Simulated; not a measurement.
# Magnetic state of YCrO4 from several starts

A self-consistent run ends on one state, which hangs on the start. Several orders of YCrO4 are therefore started and their energies compared.

Method: PBE with U = 3.5 eV on Cr d; plane-wave spin-polarised DFT, collinear, default PAW files, self-consistent single point.

## 1. The structure

The structure is tetragonal, space group I4_1/amd (No. 141). Conventional cell: a = 7.112 Å, b = 7.112 Å, c = 6.251 Å, α = 90.00°, β = 90.00°, γ = 90.00°. Nearest to Y lie 8 O at 2.32 to 2.45 Å. Nearest to Cr lie 4 O at 1.67 Å. Nearest to O lie 1 Cr at 1.67 Å and 2 Y at 2.32 to 2.45 Å. Farther neighbours and most contacts between anions are not listed.

## 2. Run 1 (ferro ++)

The density is converged from the given moments; the state reached depends on that start.

All moments start parallel, the simplest order.

input.yaml reads:

```yaml
crystal:
  lattice:
    - [-3.556, 3.556, 3.1255]
    - [3.556, -3.556, 3.1255]
    - [3.556, 3.556, -3.1255]
  atoms:
    - { symbol: "Y", position: [0.0, 0.0, 0.0] }
    - { symbol: "Y", position: [0.75, 0.25, 0.5] }
    - { symbol: Cr, position: [0.5, 0.5, 0.0], spin: 3.0 }
    - { symbol: Cr, position: [0.25, 0.75, 0.5], spin: 3.0 }
    - { symbol: O, position: [0.514, 0.332, 0.182] }
    - { symbol: O, position: [0.082, 0.4, 0.318] }
    - { symbol: O, position: [0.15, 0.332, 0.818] }
    - { symbol: O, position: [0.082, 0.764, 0.682] }
    - { symbol: O, position: [0.236, 0.918, 0.318] }
    - { symbol: O, position: [0.668, 0.486, 0.818] }
    - { symbol: O, position: [0.6, 0.918, 0.682] }
    - { symbol: O, position: [0.668, 0.85, 0.182] }
magnetization:
  spin_polarized: true
kpoints:
  mp_grid: { grid: [6, 6, 6] }
hamiltonian:
  xc: pbe
  hubbard: { sites: [{ species: Cr, l: d, u_eff: 3.5 }] }
scf:
  occupations: { method: fermi_dirac, width: 0.1 }
checkpoint:
  write: ground.run
  compress: false
  write_wavefunctions: false
  write_every: 100000
```

Run with:

```
dft run input.yaml --threads 4 --pin off --max-ram 15360MiB --backend cpu --events-out ev --progress --plain --runs-dir out
```

Numbers of over 12 decimals in the logs are rounded to 6 here.

What it wrote:

```text
Y: projections on atomic orbitals take those of the free atom [Ar 3d10] 4s2 4p6 4d1 5s2, of charge +0.00 (hamiltonian.pseudopotentials.projection_atoms); the dataset's partial waves leave at most 3.7e-6 of an orbital's norm unspanned inside its sphere
Cr: projections on atomic orbitals take those of the free atom [Ne] 3s2 3p6 3d5 4s1, of charge +0.00 (hamiltonian.pseudopotentials.projection_atoms); the dataset's partial waves leave at most 7.0e-7 of an orbital's norm unspanned inside its sphere
O: projections on atomic orbitals take those of the free atom [He] 2s2 2p4, of charge +0.00 (hamiltonian.pseudopotentials.projection_atoms); the dataset's partial waves leave at most 1.9e-8 of an orbital's norm unspanned inside its sphere
Engine: dft, aarch64-unknown-linux-gnu
Pseudopotentials: kind: paw
Pseudopotential: Y, paw, valence charge 11, recommended cutoff 420 eV (normal), Y.paw
Pseudopotential: Cr, paw, valence charge 14, recommended cutoff 420 eV (normal), Cr.paw
Pseudopotential: O, paw, valence charge 6, recommended cutoff 420 eV (normal), O.paw
Functional definition: PBE
  parameter kappa = 0.804
  parameter beta = 0.066725
  exchange = pbe_x(kappa = kappa, mu = beta*pi^2/3)
  correlation = pbe_c(beta = beta)
Crystal: 12 atoms, lattice volume = 158.089 Å³
Basis set: ecut = 420 eV, 3079 PW (Γ)
Bands: 64, of which v1, the nominal top of the filled ones, is band 49 counted from 1 (48 counted from 0)
Symmetry: 16 space group operations
Space group: I41/amd (ITA 141), of the structure as read, at distance tolerance 5.4e-5 Å
Magnetic group: BNS 141.551 (UNI 1211), of the structure as read, at distance tolerance 5.4e-5 Å
k-points: 30 of 216
Non-local potential: Y, projectors of the file, l = 0: 3, l = 1: 2, l = 2: 2, l = 3: 1
Non-local potential: Cr, projectors of the file, l = 0: 3, l = 1: 2, l = 2: 3, l = 3: 1
Non-local potential: O, projectors of the file, l = 0: 2, l = 1: 2, l = 2: 1
PAW form: soft (Blöchl's): semilocal exchange-correlation on the pseudo side does not see the compensation charge
PAW one-centre angular grid: Y, 590 points (default); XC on 64 Gauss nodes
PAW one-centre angular grid: Cr, 590 points (default); XC on 64 Gauss nodes
PAW one-centre angular grid: O, 110 points (default); XC on 64 Gauss nodes
Initial density: superposition of atomic densities (chi_scale 0.1, normalization cell, long waves kept (reshape's long-wave potential 0.00 eV rms))
Starting moments: Σ|m| = 6 μB on 2 of 12 sites
Initial wavefunctions: pseudopotential atomic-orbital guess
Functional: x = pbe(κ = 0.804, μ = 0.219515), c = pbe(β = 0.066725)
SCF iter   1: F=—  HF=-18995.648686 eV  |F-HF|=—  |Δ(HF+E_count)|=         —  Δρ=9.11e-2 (↑9.11e-2 ↓5.19e-2)  dr2=1.49e1  dr2_m=5.16e0  M=2.000 μB ∫|m|=4.396 μB  β_m=0.30  ethr=3.10e-3  ⟨swp⟩=4.9  Hψ=12908  notcnv=0
preconditioner: auto → Kerker (q_TF=auto, 2.519 Å⁻¹)  [metal: Δε(μ)=0.008 eV  Ē_g=13.942 eV  σ=0.100 eV  W_gap=0.02  n_scr=46 (ndim 8)  ℏωp=26.1 eV  f_vac=0.000  D(μ)=5.80/eV (n_scr^D=46)]
spin=Collinear: Kerker preconditioning applied to the charge; magnetization (m = ρ↑ − ρ↓) channel mixes plain (no charge-response kernel on spin).
SCF iter   2: F=—  HF=-18995.315861 eV  |F-HF|=—  |Δ(HF+E_count)|=   3.33e-1  Δρ=4.41e-2 (↑4.41e-2 ↓4.23e-2)  dr2=2.72e0  dr2_m=2.15e0  M=2.000 μB ∫|m|=4.603 μB  β_m=0.30  ethr=3.10e-3  ⟨swp⟩=2.6  Hψ=7253  notcnv=0  defer=345
SCF iter   3: F=—  HF=-18995.688592 eV  |F-HF|=—  |Δ(HF+E_count)|=   3.73e-1  Δρ=3.26e-2 (↑3.26e-2 ↓3.25e-2)  dr2=1.47e0  dr2_m=1.26e0  M=2.000 μB ∫|m|=4.363 μB  β_m=0.30  ethr=2.77e-3  ⟨swp⟩=1.7  Hψ=4274  notcnv=0  defer=344
SCF iter   4: F=—  HF=-18995.739864 eV  |F-HF|=—  |Δ(HF+E_count)|=   5.13e-2  Δρ=2.44e-2 (↑2.16e-2 ↓2.44e-2)  dr2=1.78e-1  dr2_m=7.20e-1  M=2.000 μB ∫|m|=4.157 μB  β_m=0.30  ethr=1.50e-3  ⟨swp⟩=3.1  Hψ=6799  notcnv=0  defer=343
SCF iter   5: F=—  HF=-18995.951295 eV  |F-HF|=—  |Δ(HF+E_count)|=   2.11e-1  Δρ=1.93e-2 (↑1.93e-2 ↓1.76e-2)  dr2=8.17e-2  dr2_m=4.78e-1  M=2.000 μB ∫|m|=3.937 μB  β_m=0.30  ethr=1.81e-4  ⟨swp⟩=2.8  Hψ=5040  notcnv=0  defer=225
SCF iter   6: F=—  HF=-18996.097608 eV  |F-HF|=—  |Δ(HF+E_count)|=   1.46e-1  Δρ=1.57e-2 (↑1.30e-2 ↓1.57e-2)  dr2=3.27e-2  dr2_m=2.94e-1  M=2.000 μB ∫|m|=3.792 μB  β_m=0.30  ethr=8.34e-5  ⟨swp⟩=2.3  Hψ=7009  notcnv=0  defer=218
SCF iter   7: F=—  HF=-18996.187292 eV  |F-HF|=—  |Δ(HF+E_count)|=   8.97e-2  Δρ=1.49e-2 (↑1.49e-2 ↓9.99e-3)  dr2=5.29e-2  dr2_m=2.18e-1  M=2.000 μB ∫|m|=3.618 μB  β_m=0.30  ethr=3.34e-5  ⟨swp⟩=2.4  Hψ=6709  notcnv=0  defer=218
SCF iter   8: F=—  HF=-18996.242484 eV  |F-HF|=—  |Δ(HF+E_count)|=   5.52e-2  Δρ=1.13e-2 (↑1.13e-2 ↓8.65e-3)  dr2=1.29e-2  dr2_m=1.43e-1  M=2.000 μB ∫|m|=3.501 μB  β_m=0.30  ethr=3.34e-5  ⟨swp⟩=1.5  Hψ=4893  notcnv=0  defer=220
Mixer restart at iter 8: flushing history
spin-set hold released at iteration 8 (site moments contracting): the magnetisation degrees of freedom join the quasi-Newton model from the next iteration; the mixer history was flushed
SCF iter   9: F=—  HF=-18996.280839 eV  |F-HF|=—  |Δ(HF+E_count)|=   3.84e-2  Δρ=8.63e-3 (↑8.63e-3 ↓7.80e-3)  dr2=3.00e-3  dr2_m=9.68e-2  M=2.000 μB ∫|m|=3.401 μB  β_m=0.56  ethr=1.32e-5  ⟨swp⟩=1.5  Hψ=4479  notcnv=0  defer=220
[...]
SCF 1 converged in 18 iterations: F = -18996.400550 eV  dr2 = 2.97e-8
  greatest PAW one-centre occupation: 1.000 electrons in one spin orbital (limit 2), on the Cr atom at site 3 (counted from 0), in its partial waves of l = 0
Initial density: read from a saved state, or passed on in memory by an earlier SCF of this step, an earlier step, the calling program or the single point that the run made first
Starting moments: Σ|m| = 6 μB on 2 of 12 sites; this step starts from the density that it was given
[...]
preconditioner: auto → Resta (q_TF=auto, 2.519 Å⁻¹)  ε∞=4.8  [insulator: Δε(μ)=0.747 eV  Ē_g=13.388 eV  σ=0.100 eV  W_gap=0.92  n_scr=46 (ndim 8)  ℏωp=26.1 eV  f_vac=0.081  D(μ)=0.06/eV (n_scr^D=0)  ε∞_Penn≈4.8]
spin=Collinear: Resta preconditioning applied to the charge; magnetization (m = ρ↑ − ρ↓) channel mixes plain (no charge-response kernel on spin).
[...]
preconditioner: auto → Kerker (q_TF=auto, 2.519 Å⁻¹)  [metal: Δε(μ)=0.093 eV  Ē_g=13.367 eV  σ=0.100 eV  W_gap=0.22  n_scr=46 (ndim 8)  ℏωp=26.1 eV  f_vac=0.082  D(μ)=1.18/eV (n_scr^D=0)]
spin=Collinear: Kerker preconditioning applied to the charge; magnetization (m = ρ↑ − ρ↓) channel mixes plain (no charge-response kernel on spin).
[...]
SCF 2 converged in 8 iterations: F = -18996.400550 eV  dr2 = 3.07e-9
[...]
k-points: 30 of 216 (time reversal used)
Initial wavefunctions: those read from a saved state, or passed on in memory by an earlier step or the calling program
[...]
preconditioner: auto → Kerker (q_TF=auto, 2.519 Å⁻¹)  [metal: Δε(μ)=0.125 eV  Ē_g=13.339 eV  σ=0.100 eV  W_gap=0.30  n_scr=46 (ndim 8)  ℏωp=26.1 eV  f_vac=0.081  D(μ)=1.72/eV (n_scr^D=12)]
spin=Collinear: Kerker preconditioning applied to the charge; magnetization (m = ρ↑ − ρ↓) channel mixes plain (no charge-response kernel on spin).
[...]
SCF 4 converged in 7 iterations: F = -18996.405734 eV  dr2 = 2.42e-8
[...]
preconditioner: auto → Kerker (q_TF=auto, 2.519 Å⁻¹)  [metal: Δε(μ)=0.243 eV  Ē_g=13.335 eV  σ=0.100 eV  W_gap=0.48  n_scr=46 (ndim 8)  ℏωp=26.1 eV  f_vac=0.081  D(μ)=1.04/eV (n_scr^D=0)]
spin=Collinear: Kerker preconditioning applied to the charge; magnetization (m = ρ↑ − ρ↓) channel mixes plain (no charge-response kernel on spin).
[...]
SCF 5 converged in 2 iterations: F = -18996.405734 eV  dr2 = 6.12e-9
Symmetry: 4 space group operations
k-points: 46 of 216 (time reversal used)
[...]
spin=Collinear: Kerker preconditioning applied to the charge; magnetization (m = ρ↑ − ρ↓) channel mixes plain (no charge-response kernel on spin).
[...]
an SCF along what the orbitals of the run's state read of its open shells (or to have them read: on a GPU, or by another smearing), with 12 of the crystal's symmetry operations given up (46 k-points in place of 30), reached no lower state that the run goes on to. This is no proof of a minimum
[...]
spin=Collinear: Kerker preconditioning applied to the charge; magnetization (m = ρ↑ − ρ↓) channel mixes plain (no charge-response kernel on spin).
[...]
SCF 6 converged in 4 iterations: F = -18996.400550 eV  dr2 = 1.25e-10
an SCF from an earlier converged SCF that another search, or another magnetic order, replaced, along what its orbitals showed of its open shells (or to have them read), with 8 of the crystal's symmetry operations given up (46 k-points in place of 30), reached no lower state that the run goes on to. This is no proof of a minimum
Bands: 66, of which v1, the nominal top of the filled ones, is band 49 counted from 1 (48 counted from 0)
Symmetry: 1 space group operations
k-points: 112 of 216 (time reversal used)
Starting moments: Σ|m| = 10 μB on 2 of 12 sites
[...]
preconditioner: auto → Kerker (q_TF=auto, 2.519 Å⁻¹)  [metal: Δε(μ)=0.013 eV  Ē_g=14.377 eV  σ=0.100 eV  W_gap=0.03  n_scr=46 (ndim 8)  ℏωp=26.1 eV  f_vac=0.000  D(μ)=5.15/eV (n_scr^D=42)]
spin=Collinear: Kerker preconditioning applied to the charge; magnetization (m = ρ↑ − ρ↓) channel mixes plain (no charge-response kernel on spin).
[...]
SCF iter  45: F=—  HF=-18996.381008 eV  |F-HF|=—  |Δ(HF+E_count)|=   3.02e-2  Δρ=2.13e-3 (↑7.47e-4 ↓2.13e-3)  dr2=7.50e-3  dr2_m=1.94e-3  M=-0.010 μB ∫|m|=2.422 μB  β_m=0.67  ethr=3.38e-5  ⟨swp⟩=2.0  Hψ=27858  notcnv=0  defer=655
SCF iter  46: F=—  HF=-18996.381259 eV  |F-HF|=—  |Δ(HF+E_count)|=   2.51e-4  Δρ=7.21e-4 (↑7.21e-4 ↓5.25e-4)  dr2=2.43e-3  dr2_m=5.17e-5  M=0.005 μB ∫|m|=2.436 μB  β_m=0.50  ethr=7.65e-6  ⟨swp⟩=2.0  Hψ=21686  notcnv=0  defer=655
SCF iter  47: F=—  HF=-18996.380984 eV  |F-HF|=—  |Δ(HF+E_count)|=   2.75e-4  Δρ=1.56e-4 (↑8.90e-5 ↓1.56e-4)  dr2=4.03e-5  dr2_m=1.35e-5  M=-0.000 μB ∫|m|=2.437 μB  β_m=0.56  ethr=2.48e-6  ⟨swp⟩=2.0  Hψ=18633  notcnv=0  defer=655
SCF iter  48: F=—  HF=-18996.380993 eV  |F-HF|=—  |Δ(HF+E_count)|=         —  Δρ=6.91e-5 (↑5.12e-5 ↓6.91e-5)  dr2=5.96e-6  dr2_m=4.13e-6  M=0.000 μB ∫|m|=2.440 μB  ethr=4.11e-8  ⟨swp⟩=2.0  Hψ=23413  notcnv=0  defer=609
Mixer restart at iter 48: flushing history
SCF iter  49: F=—  HF=-18996.400550 eV  |F-HF|=—  |Δ(HF+E_count)|=         —  Δρ=3.08e-5 (↑3.08e-5 ↓2.36e-5)  dr2=5.05e-6  dr2_m=1.67e-7  M=2.000 μB ∫|m|=2.579 μB  β_m=0.56  ethr=3.81e-9  ⟨swp⟩=3.2  Hψ=25900  notcnv=0  defer=613
SCF iter  50: F=—  HF=-18996.400550 eV  |F-HF|=—  |Δ(HF+E_count)|=   5.75e-7  Δρ=4.85e-5 (↑4.85e-5 ↓2.66e-5)  dr2=9.16e-6  dr2_m=2.85e-7  M=2.000 μB ∫|m|=2.579 μB  β_m=0.40  ethr=3.81e-9  ⟨swp⟩=2.0  Hψ=26994  notcnv=0  defer=613
SCF iter  51: F=—  HF=-18996.400549 eV  |F-HF|=—  |Δ(HF+E_count)|=   8.93e-7  Δρ=9.61e-6 (↑9.61e-6 ↓6.47e-6)  dr2=2.04e-7  dr2_m=6.96e-8  M=2.000 μB ∫|m|=2.579 μB  β_m=0.70  ethr=3.81e-9  ⟨swp⟩=2.2  Hψ=18721  notcnv=0  defer=613
SCF iter  52: F=—  HF=-18996.400550 eV  |F-HF|=—  |Δ(HF+E_count)|=   2.14e-7  Δρ=9.86e-6 (↑6.14e-6 ↓9.86e-6)  dr2=4.09e-7  dr2_m=1.44e-8  M=2.000 μB ∫|m|=2.580 μB  β_m=0.70  ethr=2.08e-10  ⟨swp⟩=2.0  Hψ=24217  notcnv=0  defer=613
SCF iter  53: F=-18996.400550 eV  HF=-18996.400550 eV  |F-HF|=4.36e-8  |Δ(HF+E_count)|=   1.83e-8  Δρ=4.55e-6 (↑4.55e-6 ↓2.24e-6)  dr2=6.02e-8  dr2_m=3.86e-9  M=2.000 μB ∫|m|=2.580 μB  ethr=1.02e-10  ⟨swp⟩=1.0  Hψ=38813  notcnv=0
SCF 7 converged in 53 iterations: F = -18996.400550 eV  dr2 = 6.02e-8
an SCF from ferromagnetic starting moments (0.00, 0.00, 5.00, 5.00, 0.00, 0.00, 0.00, 0.00, 0.00, 0.00, 0.00, 0.00 Bohr magnetons, atom by atom) closed no lower than the state that the run had reached (+5.18 meV in free energy), which stands; the SCF set out from the atoms and, under a Hubbard term, can stand on another filling of the shells than the run's state, so that by this SCF it is not known whether that order lies lower
SCF converged after 2 iterations
Stability not told: the lowest value that the SCF's own minimisation read on its close, 7.8e-2 (residual 5.0e-4), is positive but too near zero to vouch for directions that it does not look along: no lower mode is shown, and none is ruled out
Magnetization: 1.9999 μB (50.0000 up, 48.0000 down)
Absolute magnetization: 2.5563 μB (∫|ρ↑−ρ↓|, with the PAW one-centre terms)
Spin contamination: 0.0517 ħ² per cell (⟨S²⟩ above its minimum at these occupations)
Per-site moments (μB) at R_I (Å): [(0.011630, 0.956577), (0.011630, 0.956577), (0.786319, 0.687562), (0.786319, 0.687562), (-0.013680, 0.687562), (-0.013680, 0.687562), (-0.013680, 0.687562), (-0.013680, 0.687562), (-0.013680, 0.687562), (-0.013680, 0.687562), (-0.013680, 0.687562), (-0.013680, 0.687562)]
Free energy (F): -18996.405734 eV
Harris-Foulkes:  -18996.405734 eV  (|F-HF|=2.19e-9)
Internal energy: -18996.364141 eV  (E = F + TS)
E sigma→0 (E₀):  -18996.384938 eV
Entropy (-TS):   -0.041593 eV (-3.466 meV/atom)
Fermi energy:    8.474280 eV
--- Per-component energies (eV) ---
  E_band       = -938.499101
  E_kinetic    = 2694.548345
  E_local      = -8560.243416  (includes V_loc(G=0)·N_el)
  E_nonlocal   = 638.729216
  E_hartree    = 3330.464893
  E_xc         = -1217.148058
  E_vxc        = -1508.314809  (∫ρ·V_xc dr)
  E_hubbard    = 7.461460  (on-site DFT+U / exact-exchange correction)
  E_vhub       = -0.301640  (the Hubbard potential's part of the band-sum identity)
  E_paw        = -9301.533437  (= ΣΔE_a)
  E_vpaw       = -863.863142  (= ΣTr[D̂ρ^β])
  E_aug_tail   = 0.020665  (compensation charges beyond the density's cutoff)
  E_ewald      = -6588.663808
  E_smearing   = -0.041593  (= −TS)
  E_closure    = 0.000000  (closes the sum)
  Σ components = -18996.405734   (vs F -18996.405734, Δ=0.00e0)
--- Band table (eV; the first three rows and the last of 60) ---
  k-point 0 ↑: bands = [... 45 lower, 5.9546, 5.9546, 6.3618, 7.7901, 7.8008, 8.5101, 9.2330, 9.8567, ... 11 higher]
  k-point 1 ↑: bands = [... 45 lower, 5.8969, 5.9304, 6.2999, 7.8065, 7.9092, 8.5137, 9.2530, 9.9059, ... 11 higher]
  k-point 2 ↑: bands = [... 45 lower, 5.7638, 5.9414, 6.1367, 7.8502, 8.0154, 8.6682, 9.2276, 10.0717, ... 11 higher]
  k-point 29 ↓: bands = [... 45 lower, 5.5543, 5.7869, 5.8044, 10.0993, 10.0993, 10.9410, 10.9410, 11.0030, ... 11 higher]
Occupation matrices written to <dir>
```

Run time: 16 min. Hardware: 4 threads of Arm Neoverse V1, shared host; peak memory 2.9 GiB.

The column dr2 measures how far the density is from self-consistency, as an energy; F and HF (Harris–Foulkes) agree once it is small.

Site moment by atom:

```csv
atom,site moment (μB)
Y1,0.012
Y2,0.012
Cr3,0.786
Cr4,0.786
O5,-0.014
O6,-0.014
O7,-0.014
O8,-0.014
O9,-0.014
O10,-0.014
O11,-0.014
O12,-0.014
```

The run ends ferromagnetic, with moments up to 0.786 μB.

## 3. Start 2: antiferro +−

Opposed moments come next; the k mesh has the same density, so that energies compare.

The shells start from the occupation matrices of the lowest run so far, in the hope that the orders share one orbital state.

input.yaml: that of step 2 with these lines changed.

```diff
@@ -9,3 +9,3 @@
     - { symbol: Cr, position: [0.5, 0.5, 0.0], spin: 3.0 }
-    - { symbol: Cr, position: [0.25, 0.75, 0.5], spin: 3.0 }
+    - { symbol: Cr, position: [0.25, 0.75, 0.5], spin: -3.0 }
     - { symbol: O, position: [0.514, 0.332, 0.182] }
@@ -24,5 +24,38 @@
   xc: pbe
-  hubbard: { sites: [{ species: Cr, l: d, u_eff: 3.5 }] }
+  hubbard:
+    occupation_matrices:
+      a2_more:
+        matrix:
+          - [0.8897, 0.0, 0.0, 0.0, -0.1619]
+          - [0.0, 0.4076, -0.0095, 0.0, 0.0]
+          - [0.0, -0.0095, 0.4076, 0.0, 0.0]
+          - [0.0, 0.0, 0.0, 0.4154, 0.0]
+          - [-0.1619, 0.0, 0.0, 0.0, 0.5325]
+      a2_less:
+        matrix:
+          - [0.2655, 0.0, 0.0, 0.0, 0.0206]
+          - [0.0, 0.3714, -0.0061, 0.0, 0.0]
+          - [0.0, -0.0061, 0.3714, 0.0, 0.0]
+          - [0.0, 0.0, 0.0, 0.3662, 0.0]
+          - [0.0206, 0.0, 0.0, 0.0, 0.3226]
+      a3_more:
+        matrix:
+          - [0.8897, 0.0, 0.0, 0.0, 0.1619]
+          - [0.0, 0.4076, 0.0095, 0.0, 0.0]
+          - [0.0, 0.0095, 0.4076, 0.0, 0.0]
+          - [0.0, 0.0, 0.0, 0.4154, 0.0]
+          - [0.1619, 0.0, 0.0, 0.0, 0.5325]
+      a3_less:
+        matrix:
+          - [0.2655, 0.0, 0.0, 0.0, -0.0206]
+          - [0.0, 0.3714, 0.0061, 0.0, 0.0]
+          - [0.0, 0.0061, 0.3714, 0.0, 0.0]
+          - [0.0, 0.0, 0.0, 0.3662, 0.0]
+          - [-0.0206, 0.0, 0.0, 0.0, 0.3226]
+    sites:
+      - { site: 2, l: d, u_eff: 3.5, starting_ns: [{ spin: up, occupation_matrix: a2_more }, { spin: down, occupation_matrix: a2_less }] }
+      - { site: 3, l: d, u_eff: 3.5, starting_ns: [{ spin: up, occupation_matrix: a3_less }, { spin: down, occupation_matrix: a3_more }] }
 scf:
   occupations: { method: fermi_dirac, width: 0.1 }
+  lower_state_search: "off"
 checkpoint:
```

What it wrote:

```text
Warning: crystal.symmetry: narrowed to the stabiliser of the occupation matrices — unitary ops 8 → 4, anti-unitary 8 → 4; lowered by the specified shells (site 2, l: d), (site 3, l: d); largest admitted image defect 6.7e-16, smallest excluded 3.2e-1 — at a splitting's scale: the group the occupation matrices' own texture admits
[...]
Crystal: 12 atoms, lattice volume = 158.089 Å³
Basis set: ecut = 420 eV, 3079 PW (Γ)
Bands: 64, of which v1, the nominal top of the filled ones, is band 49 counted from 1 (48 counted from 0)
Symmetry: 4 space group operations
k-points: 46 of 216 (time reversal used)
[...]
Starting moments: Σ|m| = 6 μB on 2 of 12 sites
[...]
SCF iter   1: F=—  HF=-18997.655870 eV  |F-HF|=—  |Δ(HF+E_count)|=         —  Δρ=8.83e-2 (↑8.83e-2 ↓8.83e-2)  dr2=2.10e1  dr2_m=7.26e0  M=-0.000 μB ∫|m|=3.157 μB  β_m=0.30  ethr=3.10e-3  ⟨swp⟩=4.2  Hψ=19696  notcnv=0  defer=148
[...]
SCF iter  22: F=-18996.382525 eV  HF=-18996.382525 eV  |F-HF|=2.12e-8  |Δ(HF+E_count)|=   6.48e-7  Δρ=4.23e-6 (↑2.39e-6 ↓4.23e-6)  dr2=6.17e-8  dr2_m=5.76e-9  M=-0.000 μB ∫|m|=2.421 μB  ethr=8.63e-11  ⟨swp⟩=1.0  Hψ=20968  notcnv=0
SCF 1 converged in 22 iterations: F = -18996.382525 eV  dr2 = 6.17e-8
[...]
SCF converged after 22 iterations
Magnetization: -0.0000 μB (49.0000 up, 49.0000 down)
Absolute magnetization: 2.4435 μB (∫|ρ↑−ρ↓|, with the PAW one-centre terms)
[...]
Per-site moments (μB) at R_I (Å): [(-0.00138141, 0.956577), (0.00138101, 0.956577), (0.757872, 0.687562), (-0.757879, 0.687562), (-0.00672747, 0.687562), (0.00672543, 0.687562), (-0.00672747, 0.687562), (0.00672543, 0.687562), (0.00672543, 0.687562), (-0.00672747, 0.687562), (0.00672543, 0.687562), (-0.00672747, 0.687562)]
Free energy (F): -18996.382525 eV
[...]
Internal energy: -18996.350236 eV  (E = F + TS)
E sigma→0 (E₀):  -18996.366380 eV
Entropy (-TS):   -0.032289 eV (-2.691 meV/atom)
Fermi energy:    8.506263 eV
[...]
--- Specified on-site occupations, and those of the state reported ---
  electrons in the specified blocks: 8.6998 specified, 8.7027 found
  site 2 (l=d) ↑: largest change of an orbital's occupation 0.0564; electrons 2.6528 specified, 2.6354 found; spectral distance 0.0293
  site 3 (l=d) ↓: largest change of an orbital's occupation 0.0564; electrons 2.6528 specified, 2.6354 found; spectral distance 0.0293
[...]
Occupation matrices written to <dir>
```

It took 69 s on 4 threads; peak memory 1.1 GiB.

Site moment by atom:

```csv
atom,site moment (μB)
Y1,-0.001
Y2,0.001
Cr3,0.758
Cr4,-0.758
O5,-0.007
O6,0.007
O7,-0.007
O8,0.007
O9,0.007
O10,-0.007
O11,0.007
O12,-0.007
```

The run ends antiferromagnetic, with moments up to 0.758 μB, 1.93 meV an atom above the first run in free energy.

(Part 1 of 2 ends here.)

[Logs and program files are shortened in this print: banners, set-up blocks, solver, clock and traceback lines can be left out without a mark of their own.]

[Logs are printed without paths, hosts, clocks, repeated set-up lines and the standing remarks that a program may print on its own settings, such as how far it seeks lower states.]

[Hosts, paths, dates, database ids (printed as entryN), source tags and the programs' standing remarks are cut or masked in the printed files.]

[Where a cell is said to come from a database of computed structures, the database is the Materials Project.]
